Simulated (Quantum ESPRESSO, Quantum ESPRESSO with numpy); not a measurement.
# Strain and the band edges of RbBr, part 2 of 2

What does a small strain do to the gap and valleys of RbBr? The cell was relaxed beforehand at this level; its volume lies 11.2 % under that of the starting entry.

Quantum ESPRESSO 7.5; DFT LDA, scalar-relativistic, plane waves, PseudoDojo stringent norm-conserving pseudopotentials.

So far. Step 6 (Ground state of the strained cell: uniform, -1 %): The run ends at a pressure of 0.78 GPa. Step 8 (Ground state of the strained cell: along z, +1 %): The run ends at a pressure of -0.18 GPa.

**10. Ground state of the strained cell: along z, -1 %**

The opposite sign, so that central differences cancel the even orders.

The cell differs from the one that the last finished run ended in (c 4.006 → 3.927 Å).

scf.in

```
 &control
    calculation='scf',
    prefix='x',
    outdir='./tmp',
    pseudo_dir='./pseudo',
    tprnfor=.true.,
    tstress=.true.,
 /
 &system
    ibrav=0,
    nat=2,
    ntyp=2,
    ecutwfc=76.0,
    occupations='fixed',
    nbnd=15,
 /
 &electrons
    conv_thr=1.0d-10,
    mixing_beta=0.7,
    electron_maxstep=100,
 /
ATOMIC_SPECIES
 Rb     85.4678  Rb.upf
 Br     79.9040  Br.upf
CELL_PARAMETERS angstrom
     3.966479231    0.000000000    0.000000000
     0.000000000    3.966479231    0.000000000
     0.000000000    0.000000000    3.926814439
ATOMIC_POSITIONS crystal
 Rb     0.000000000   0.000000000   0.000000000
 Br     0.500000000   0.500000000   0.500000000
K_POINTS automatic
 4 4 4 0 0 0
```

Command:

```sh
OMP_NUM_THREADS=1 mpirun -n 4 pw.x -nk 4 -in scf.in > scf.out
```

What it wrote:

```text
[banner, memory and clock lines left out]
Program PWSCF v.7.5

     Message from routine setup:
     using ibrav=0 with symmetry is DISCOURAGED, use correct ibrav instead

     G-vector sticks info

     bravais-lattice index     =            0
     lattice parameter (alat)  =       7.4956  a.u.
     unit-cell volume          =     416.9148 (a.u.)^3
     number of atoms/cell      =            2
     number of atomic types    =            2
     number of electrons       =        26.00
[...]
atom    2 type  2   force =     0.00000000    0.00000000    0.00000000

     Total force =     0.000000     Total SCF correction =     0.000000

     Computing stress (Cartesian axis) and pressure

          total   stress  (Ry/bohr**3)                   (kbar)     P=        2.76
   0.00001102   0.00000000   0.00000000            1.62        0.00        0.00
   0.00000000   0.00001102   0.00000000            0.00        1.62        0.00
   0.00000000   0.00000000   0.00003433            0.00        0.00        5.05

     XML data file, charge density, pseudopotentials, collected wavefunctions
[key lines of the parts left out:]
!    total energy              =    -334.37039608 Ry
convergence has been achieved in   8 iterations
```

Wall time 6.5 s (4 MPI ranks of Arm Neoverse V1, shared host); peak memory 0.25 GiB; 26 s of CPU time.

The run ends at a pressure of 0.28 GPa.

**11. Strained cell: along z, -1 %**

bands.in

```
 &control
  verbosity = 'high'
    calculation='bands',
    prefix='x',
    outdir='./tmp',
    pseudo_dir='./pseudo',
 /
 &system
  nbnd = 19
    ibrav=0,
    nat=2,
    ntyp=2,
    ecutwfc=76.0,
    occupations='fixed',
 /
 &electrons
  diago_full_acc = .true.
  diago_thr_init = 1.0d-9
    conv_thr=1.0d-10,
    mixing_beta=0.7,
    electron_maxstep=100,
 /
ATOMIC_SPECIES
 Rb     85.4678  Rb.upf
 Br     79.9040  Br.upf
CELL_PARAMETERS angstrom
     3.966479231    0.000000000    0.000000000
     0.000000000    3.966479231    0.000000000
     0.000000000    0.000000000    3.926814439
ATOMIC_POSITIONS crystal
 Rb     0.000000000   0.000000000   0.000000000
 Br     0.500000000   0.500000000   0.500000000
K_POINTS crystal
 4
   0.000000000  0.000000000  0.000000000 1
   0.000000000  0.500000000  0.500000000 1
   0.500000000  0.000000000  0.500000000 1
   0.500000000  0.500000000  0.000000000 1
```

Command:

```sh
OMP_NUM_THREADS=1 mpirun -n 4 pw.x -nk 4 -in bands.in > bands.out
```

What it wrote:

```text
[banner, memory and clock lines left out]
Program PWSCF v.7.5

     Atomic positions and unit cell read from directory:
     ./tmp/x.save/

     Message from routine setup:
     using ibrav=0 with symmetry is DISCOURAGED, use correct ibrav instead

     G-vector sticks info

     bravais-lattice index     =            0
     lattice parameter (alat)  =       7.4956  a.u.
     unit-cell volume          =     416.9148 (a.u.)^3
     number of atoms/cell      =            2
     number of atomic types    =            2
     number of electrons       =        26.00
[...]
14.8791  14.9818  14.9818

          k = 0.0000 0.5000 0.5051 (  4644 PWs)   bands (ev):

   -53.9992 -53.9974 -53.9965 -53.9965 -53.9939 -20.0382  -7.8772  -4.5688
[...]
12.6290  16.2560  16.2743

          k = 0.5000 0.0000 0.5051 (  4644 PWs)   bands (ev):

[...]
12.6290  16.2560  16.2743

          k = 0.5000 0.5000 0.0000 (  4636 PWs)   bands (ev):

   -53.9992 -53.9973 -53.9965 -53.9965 -53.9939 -20.0420  -7.8898  -4.5473
    -4.5473  -3.9201   3.5718   3.5718   4.8184   9.7931  10.9073  12.7239
    12.7239  16.2359  16.2359

     XML data file, pseudopotentials, collected wavefunctions
```

It took 1.5 s on 4 MPI ranks; peak memory 0.25 GiB; 5.8 s of CPU time.

From the highest filled level of the list; bands 1 to 13 are filled. Levels at the listed points:

```
 k1   k2   k3  band 11 (eV)  band 12 (eV)  band 13 (eV)  band 14 (eV)  band 15 (eV)  band 16 (eV)
  0    0    0       -0.2089       -0.2089       -0.1505         4.114         5.071         5.117
  0  0.5  0.5        -1.269        -1.237       -0.0521         4.994         6.002         7.776
0.5    0  0.5        -1.269        -1.237       -0.0521         4.994         6.002         7.776
0.5  0.5    0        -1.247        -1.247             0         4.975         6.089         7.905
```

**12. Ground state of the strained cell: shear along [111], +1 %**

A shear along [111] gives the trigonal potential and C44.

The cell differs from the one that the last finished run ended in (c 3.927 → 3.967 Å, α 90.0 → 88.8°, β 90.0 → 88.8°, γ 90.0 → 88.8°).

scf.in, as its differences from that of step 10:

```diff
@@ -25,5 +25,5 @@
 CELL_PARAMETERS angstrom
-     3.966479231    0.000000000    0.000000000
-     0.000000000    3.966479231    0.000000000
-     0.000000000    0.000000000    3.926814439
+     3.966479231    0.039664792    0.039664792
+     0.039664792    3.966479231    0.039664792
+     0.039664792    0.039664792    3.966479231
 ATOMIC_POSITIONS crystal
```

Command:

```sh
OMP_NUM_THREADS=1 mpirun -n 4 pw.x -nk 4 -in scf.in > scf.out
```

What it wrote:

```text
[banner, memory and clock lines left out]
Program PWSCF v.7.5

     Message from routine setup:
     using ibrav=0 with symmetry is DISCOURAGED, use correct ibrav instead

     G-vector sticks info

     bravais-lattice index     =            0
     lattice parameter (alat)  =       7.4963  a.u.
     unit-cell volume          =     421.0006 (a.u.)^3
     number of atoms/cell      =            2
     number of atomic types    =            2
     number of electrons       =        26.00
[...]
atom    2 type  2   force =     0.00000000    0.00000000    0.00000000

     Total force =     0.000000     Total SCF correction =     0.000000

     Computing stress (Cartesian axis) and pressure

          total   stress  (Ry/bohr**3)                   (kbar)     P=        0.83
   0.00000562  -0.00001294  -0.00001294            0.83       -1.90       -1.90
  -0.00001294   0.00000562  -0.00001294           -1.90        0.83       -1.90
  -0.00001294  -0.00001294   0.00000562           -1.90       -1.90        0.83

     XML data file, charge density, pseudopotentials, collected wavefunctions
[key lines of the parts left out:]
!    total energy              =    -334.37030407 Ry
convergence has been achieved in   8 iterations
```

It took 5.3 s on 4 MPI ranks; peak memory 0.25 GiB; 21 s of CPU time.

The run ends at a pressure of 0.08 GPa.

**13. Strained cell: shear along [111], +1 %**

bands.in, as its differences from that of step 11:

```diff
@@ -26,5 +26,5 @@
 CELL_PARAMETERS angstrom
-     3.966479231    0.000000000    0.000000000
-     0.000000000    3.966479231    0.000000000
-     0.000000000    0.000000000    3.926814439
+     3.966479231    0.039664792    0.039664792
+     0.039664792    3.966479231    0.039664792
+     0.039664792    0.039664792    3.966479231
 ATOMIC_POSITIONS crystal
```

Command:

```sh
OMP_NUM_THREADS=1 mpirun -n 4 pw.x -nk 4 -in bands.in > bands.out
```

What it wrote:

```text
[banner, memory and clock lines left out]
Program PWSCF v.7.5

     Atomic positions and unit cell read from directory:
     ./tmp/x.save/

     Message from routine setup:
     using ibrav=0 with symmetry is DISCOURAGED, use correct ibrav instead

     G-vector sticks info

     bravais-lattice index     =            0
     lattice parameter (alat)  =       7.4963  a.u.
     unit-cell volume          =     421.0006 (a.u.)^3
     number of atoms/cell      =            2
     number of atomic types    =            2
     number of electrons       =        26.00
[...]
14.7226  14.7226  14.9759

          k =-0.0099 0.4952 0.4952 (  4696 PWs)   bands (ev):

   -54.0953 -54.0953 -54.0953 -54.0936 -54.0935 -20.1531  -7.9745  -4.6562
[...]
12.5554  15.9878  16.1412

          k = 0.4952-0.0099 0.4952 (  4696 PWs)   bands (ev):

[...]
12.5554  15.9878  16.1412

          k = 0.4952 0.4952-0.0099 (  4696 PWs)   bands (ev):

   -54.0953 -54.0953 -54.0953 -54.0936 -54.0935 -20.1531  -7.9745  -4.6562
    -4.6453  -4.0447   3.4492   3.4998   4.6768   9.6984  10.7352  12.5388
    12.5554  15.9878  16.1412

     XML data file, pseudopotentials, collected wavefunctions
```

Run time: 1.5 s. Hardware: 4 MPI ranks; peak memory 0.25 GiB; 5.9 s of CPU time.

From the highest filled level of the list; bands 1 to 13 are filled. Levels at the listed points:

```
 k1   k2   k3  band 11 (eV)  band 12 (eV)  band 13 (eV)  band 14 (eV)  band 15 (eV)  band 16 (eV)
  0    0    0        -0.158        -0.158       -0.1476          4.11         5.149         5.149
  0  0.5  0.5        -1.228        -1.177             0         5.022         6.058         7.862
0.5    0  0.5        -1.228        -1.177             0         5.022         6.058         7.862
0.5  0.5    0        -1.228        -1.177             0         5.022         6.058         7.862
```

**14. Ground state of the strained cell: shear along [111], -1 %**

The opposite sign, so that central differences cancel the even orders.

The cell differs from the one that the last finished run ended in (α 88.8 → 91.1°, β 88.8 → 91.1°, γ 88.8 → 91.1°).

scf.in, as its differences from that of step 12:

```diff
@@ -25,5 +25,5 @@
 CELL_PARAMETERS angstrom
-     3.966479231    0.039664792    0.039664792
-     0.039664792    3.966479231    0.039664792
-     0.039664792    0.039664792    3.966479231
+     3.966479231   -0.039664792   -0.039664792
+    -0.039664792    3.966479231   -0.039664792
+    -0.039664792   -0.039664792    3.966479231
 ATOMIC_POSITIONS crystal
```

Command:

```sh
OMP_NUM_THREADS=1 mpirun -n 4 pw.x -nk 4 -in scf.in > scf.out
```

What it wrote:

```text
[banner, memory and clock lines left out]
Program PWSCF v.7.5

     Message from routine setup:
     using ibrav=0 with symmetry is DISCOURAGED, use correct ibrav instead

     G-vector sticks info

     bravais-lattice index     =            0
     lattice parameter (alat)  =       7.4963  a.u.
     unit-cell volume          =     420.9989 (a.u.)^3
     number of atoms/cell      =            2
     number of atomic types    =            2
     number of electrons       =        26.00
[...]
atom    2 type  2   force =    -0.00000000    0.00000000   -0.00000000

     Total force =     0.000000     Total SCF correction =     0.000000

     Computing stress (Cartesian axis) and pressure

          total   stress  (Ry/bohr**3)                   (kbar)     P=        0.86
   0.00000583   0.00001750   0.00001750            0.86        2.57        2.57
   0.00001750   0.00000583   0.00001750            2.57        0.86        2.57
   0.00001750   0.00001750   0.00000583            2.57        2.57        0.86

     XML data file, charge density, pseudopotentials, collected wavefunctions
[key lines of the parts left out:]
!    total energy              =    -334.37026309 Ry
convergence has been achieved in   9 iterations
```

It took 5.8 s on 4 MPI ranks; peak memory 0.25 GiB.

The run ends at a pressure of 0.09 GPa.

**15. Strained cell: shear along [111], -1 %**

bands.in, as its differences from that of step 13:

```diff
@@ -26,5 +26,5 @@
 CELL_PARAMETERS angstrom
-     3.966479231    0.039664792    0.039664792
-     0.039664792    3.966479231    0.039664792
-     0.039664792    0.039664792    3.966479231
+     3.966479231   -0.039664792   -0.039664792
+    -0.039664792    3.966479231   -0.039664792
+    -0.039664792   -0.039664792    3.966479231
 ATOMIC_POSITIONS crystal
```

Command:

```sh
OMP_NUM_THREADS=1 mpirun -n 4 pw.x -nk 4 -in bands.in > bands.out
```

What it wrote:

```text
[banner, memory and clock lines left out]
Program PWSCF v.7.5

     Atomic positions and unit cell read from directory:
     ./tmp/x.save/

     Message from routine setup:
     using ibrav=0 with symmetry is DISCOURAGED, use correct ibrav instead

     G-vector sticks info

     bravais-lattice index     =            0
     lattice parameter (alat)  =       7.4963  a.u.
     unit-cell volume          =     420.9989 (a.u.)^3
     number of atoms/cell      =            2
     number of atomic types    =            2
     number of electrons       =        26.00
[...]
14.6745  14.8717  14.8717

          k = 0.0101 0.5052 0.5052 (  4702 PWs)   bands (ev):

   -54.0955 -54.0955 -54.0949 -54.0935 -54.0934 -20.1530  -7.9745  -4.6552
[...]
12.5665  15.9948  16.1333

          k = 0.5052 0.0101 0.5052 (  4702 PWs)   bands (ev):

[...]
12.5665  15.9948  16.1333

          k = 0.5052 0.5052 0.0101 (  4702 PWs)   bands (ev):

   -54.0955 -54.0955 -54.0949 -54.0935 -54.0934 -20.1530  -7.9745  -4.6552
    -4.6463  -4.0446   3.4463   3.5030   4.6771   9.6990  10.7339  12.5290
    12.5665  15.9948  16.1333

     XML data file, pseudopotentials, collected wavefunctions
```

Run time: 1.5 s. Hardware: 4 MPI ranks; peak memory 0.25 GiB; 5.8 s of CPU time.

From the highest filled level of the list; bands 1 to 13 are filled. Levels at the listed points:

```
 k1   k2   k3  band 11 (eV)  band 12 (eV)  band 13 (eV)  band 14 (eV)  band 15 (eV)  band 16 (eV)
  0    0    0       -0.1556       -0.1541       -0.1541         4.109         5.149         5.149
  0  0.5  0.5        -1.231        -1.174             0         5.022         6.057         7.852
0.5    0  0.5        -1.231        -1.174             0         5.022         6.057         7.852
0.5  0.5    0        -1.231        -1.174             0         5.022         6.057         7.852
```

**16. Deformation potentials**

Levels of different cells share no zero. Differences between bands need none; single edges are taken against the potential at the nuclei and a deep semicore band.

This step: DFT LDA, scalar-relativistic, plane waves, PseudoDojo stringent norm-conserving pseudopotentials (Quantum ESPRESSO with numpy post-processing).

This step gave:

| Quantity | Value |
| --- | --- |
| bulk modulus | 23 GPa |
| conduction volume potential | -4.963 eV, from the deepest semicore band |
| valence volume potential | -0.795 eV, from the deepest semicore band |
| C11 | 45.4 GPa |
| C12 | 11.7 GPa |
| C44 | 11.2 GPa |
| effective acoustic potentials | 4.96 eV, electrons, as the scattering model takes them: the volume part, with a shear part where a uniaxial potential or b and d were obtained; below cubic symmetry the r.m.s. over the strain directions that were run, each counted once |
| volume deformation potential of the gap | -4.168 eV, dE_gap/dlnV |
| pressure coefficient of the gap | 181.5 meV/GPa |

Central differences at +-0.01; hydro per unit volume strain; trig: xy = yz = xz; mean over a degenerate set; potential at the nuclei: smooth potential under a Gaussian of 0.2 Å, mean over atoms; neither reference gives absolute potentials. Deformation, by row:

```
strain        band  point  kx (Å⁻¹)  ky (Å⁻¹)  kz (Å⁻¹)  dE/d(strain), from the electrostatic potential at the nuclei (eV)  the same from the deepest semicore band (eV)  lowest branch less the mean (eV)  highest branch less the mean (eV)
 hydro  conduction      Γ         0         0         0                                                             -3.823                                        -4.963                                 -                                  -
 hydro     valence      M         0    -0.792    -0.792                                                              0.345                                        -0.795                                 -                                  -
    zz  conduction      Γ         0         0         0                                                             -3.816                                        -4.997                                 -                                  -
    zz     valence      M         0    -0.792    -0.792                                                              2.042                                         0.861                                 -                                  -
    zz     valence      M    -0.792    -0.792         0                                                             -3.056                                        -4.237                                 -                                  -
  trig  conduction      Γ         0         0         0                                                              0.025                                         0.016                                 -                                  -
  trig     valence      M         0    -0.792    -0.792                                                             -0.009                                        -0.018                                 -                                  -
```

One per cent more volume, by uniform scaling, moves the gap of 4.11 eV by -42 meV.

**17. Outcome**

| Item | Value |
| --- | --- |
| bulk modulus | 23 GPa |
| conduction volume potential | -4.963 eV, from the deepest semicore band |
| valence volume potential | -0.795 eV, from the deepest semicore band |
| C11 | 45.4 GPa |
| C12 | 11.7 GPa |
| C44 | 11.2 GPa |
| effective acoustic potentials | 4.96 eV, electrons, as the scattering model takes them: the volume part, with a shear part where a uniaxial potential or b and d were obtained; below cubic symmetry the r.m.s. over the strain directions that were run, each counted once |
| volume deformation potential of the gap | -4.168 eV, dE_gap/dlnV |
| pressure coefficient of the gap | 181.5 meV/GPa |

The gap changes by -4.17 eV per unit of uniform volume strain, and by 182 meV per GPa of hydrostatic pressure. Uniform shrinking of the cell opens the gap. Differences between bands need no reference. Shifts of a single edge depend on the reference, and neither one used here is absolute. Spin–orbit coupling is left out, which can shift and split bands of the heavier elements.

[Launcher and loader lines and one remark on files are left out of these logs.]

[Logs are printed without paths, hosts, clocks, repeated set-up lines and the standing remarks that a program may print on its own settings, such as how far it seeks lower states.]

[Hosts, paths, dates, database ids (printed as entryN), source tags and the programs' standing remarks are cut or masked in the printed files.]
